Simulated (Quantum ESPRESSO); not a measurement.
# Energy-loss spectra of BAs at finite momentum, part 2 of 2

What would EELS show for BAs at finite q?

Quantum ESPRESSO 7.5; DFT, PBE, plane waves with norm-conserving potentials (PseudoDojo), scalar-relativistic, Liouville-Lanczos linear response at finite momentum transfer.

So far. Step 2 (Ground state): There is a gap, 1.21 eV on this mesh (points off the mesh can give less).

**4. Loss function, TDDFT (continued)**

|q| = 0.30 Å⁻¹. The momentum lies along (1.00, 0.00, 0.00); sum at mesh points, not converged in k. Table of loss function −Im 1/ε(q,E), q = 0.30 Å⁻¹ by energy loss; read off at these points:

energy loss (eV), loss function −Im 1/ε(q,E), q = 0.30 Å⁻¹ and a bar:
```
      0.0       0.00 
      1.0       0.00 
      2.0       0.00 
      3.0       0.01 
      4.0       0.01 
      5.0       0.01 
      6.0       0.02 
      7.0       0.06 
      8.0       0.10 #
      9.0       0.13 #
     10.0       0.16 #
     11.0       0.20 ##
     12.0       0.27 ##
     13.0       0.38 ###
     14.0       0.53 ####
     15.0       0.75 ######
     16.0       1.00 ########
     17.0       1.25 ##########
     18.0       1.54 #############
     19.0       1.99 ################
     20.0       2.76 ######################
     21.0       3.61 #############################
     21.3       3.68 ##############################
     22.0       3.24 ##########################
     23.0       1.98 ################
     24.0       1.15 #########
     25.0       0.73 ######
     26.0       0.51 ####
     27.0       0.39 ###
     28.0       0.31 ###
     29.0       0.25 ##
     30.0       0.21 ##
     31.0       0.17 #
     32.0       0.14 #
     33.0       0.12 #
     34.0       0.10 #
     35.0       0.09 #
     36.0       0.08 #
     37.0       0.08 #
     38.0       0.08 #
     39.0       0.08 #
     40.0       0.09 #
```

The loss function −Im 1/ε(q,E), q = 0.30 Å⁻¹ has its highest peak at 21.3 eV.

**5. Loss function, RPA**

At finite momentum transfer the loss function −Im 1/ε shows plasmons and single-particle transitions.

File eels.in:

```
&lr_input
  prefix = 'x'
  outdir = './tmp'
  restart = .false.
/
&lr_control
  calculator = 'lanczos'
  itermax = 300
  q1 = 0.16128
  q2 = 0.0
  q3 = 0.0
  approximation = 'RPA_with_CLFE'
  pseudo_hermitian = .true.
/
```

File spectrum.in:

```
&lr_input
  prefix = 'x'
  outdir = './tmp'
  eels = .true.
  itermax0 = 300
  itermax = 20000
  extrapolation = 'osc'
  epsil = 0.02205
  units = 1
  start = 0.0
  end = 40
  increment = 0.08
/
```

The run is started by

```console
$ mpirun -n 4 turbo_eels.x -nk 4 -in eels.in
$ turbo_spectrum.x -in spectrum.in
```

Output:

```text
[banner, memory and clock lines left out]

     IMPORTANT: XC functional enforced from input :
     Exchange-correlation= PBE
                           (   1   4   3   4   0   0   0)
     Any further DFT definition will be discarded

     G-vector sticks info

     I. Timrov, N. Vast, R. Gebauer, and S. Baroni,
     Electron energy loss and inelastic x-ray scattering cross sections
     from time-dependent density-functional perturbation theory
     Phys. Rev. B 88, 064301 (2013); ibid. 91, 139901 (2015).

     I. Timrov, N. Vast, R. Gebauer, and S. Baroni,
[...]
Lanczos iteration:    299
     alpha(00000299)=  0.000000
     beta (00000299)= 35.659528
     gamma(00000299)= 35.659528
     z1=       1  0.000000000000000E+00  0.000000000000000E+00

     Lanczos iteration:    300
     alpha(00000300)=  0.000000
     beta (00000300)= 35.864124
     gamma(00000300)= 35.864124
     z1=       1 -0.250828169359378E-02 -0.179572069020084E-13
     End of Lanczos iterations

     Finished linear response calculation...

                                        0.00s GPU  (     150 calls)
                                        0.00s GPU  (    6150 calls)

     US routines

     EELS routines
                                        0.00s GPU  (     150 calls)
```

The job ended after 2.6 min (4 MPI ranks of Arm Neoverse V2, shared host; peak memory 0.16 GiB).

This step gave:

```
f-sum rule violated by                                    : 64.57 %
centre of weight of the strongest loss peak in the window : 21.25 eV
```

|q| = 0.30 Å⁻¹. The momentum lies along (1.00, 0.00, 0.00); sum at mesh points, not converged in k. The loss function −Im 1/ε(q,E), q = 0.30 Å⁻¹ by energy loss; read off at these points:

energy loss (eV), loss function −Im 1/ε(q,E), q = 0.30 Å⁻¹ and a bar:
```
      0.0       0.00 
      2.0       0.00 
      4.0       0.01 
      6.0       0.02 
      8.0       0.11 #
     10.0       0.16 #
     12.0       0.27 ##
     14.0       0.54 #####
     16.0       1.02 #########
     18.0       1.51 ##############
     20.0       2.48 ######################
     21.4       3.34 ##############################
     22.0       3.14 ############################
     24.0       1.27 ###########
     26.0       0.56 #####
     28.0       0.34 ###
     30.0       0.23 ##
     32.0       0.16 #
     34.0       0.11 #
     36.0       0.09 #
     38.0       0.08 #
     40.0       0.10 #
```

The centre of weight of the strongest loss peak goes from 21.1 to 21.2 eV, at about the same cost.

**6. Summary of results**

| Quantity | Value |
| --- | --- |
| centre of weight of the strongest loss peak in the window (loss function, TDDFT, q = 0.30 per Å) | 21.1 eV |
| centre of weight of the strongest loss peak in the window (loss function, RPA, q = 0.30 per Å) | 21.2 eV |

The centre of weight of the loss peak changes by under 1 % in “loss function, RPA”. At q = 0.30 Å⁻¹ the loss function has distinct maxima near 21.3 eV. Heights and fine structure depend on the k-mesh and the broadening typed, and on the length of the Lanczos chain. The window ends at 40 eV, and stronger loss can lie above it. Excitons are missing, and the PBE gap shifts the onset of loss.

[Machine, clock, banner and «Message from routine» lines are left out of the logs.]

[Logs are printed without paths, hosts, clocks, repeated set-up lines and the standing remarks that a program may print on its own settings, such as how far it seeks lower states.]

[Hosts, paths, dates, database ids (printed as entryN), source tags and the programs' standing remarks are cut or masked in the printed files.]
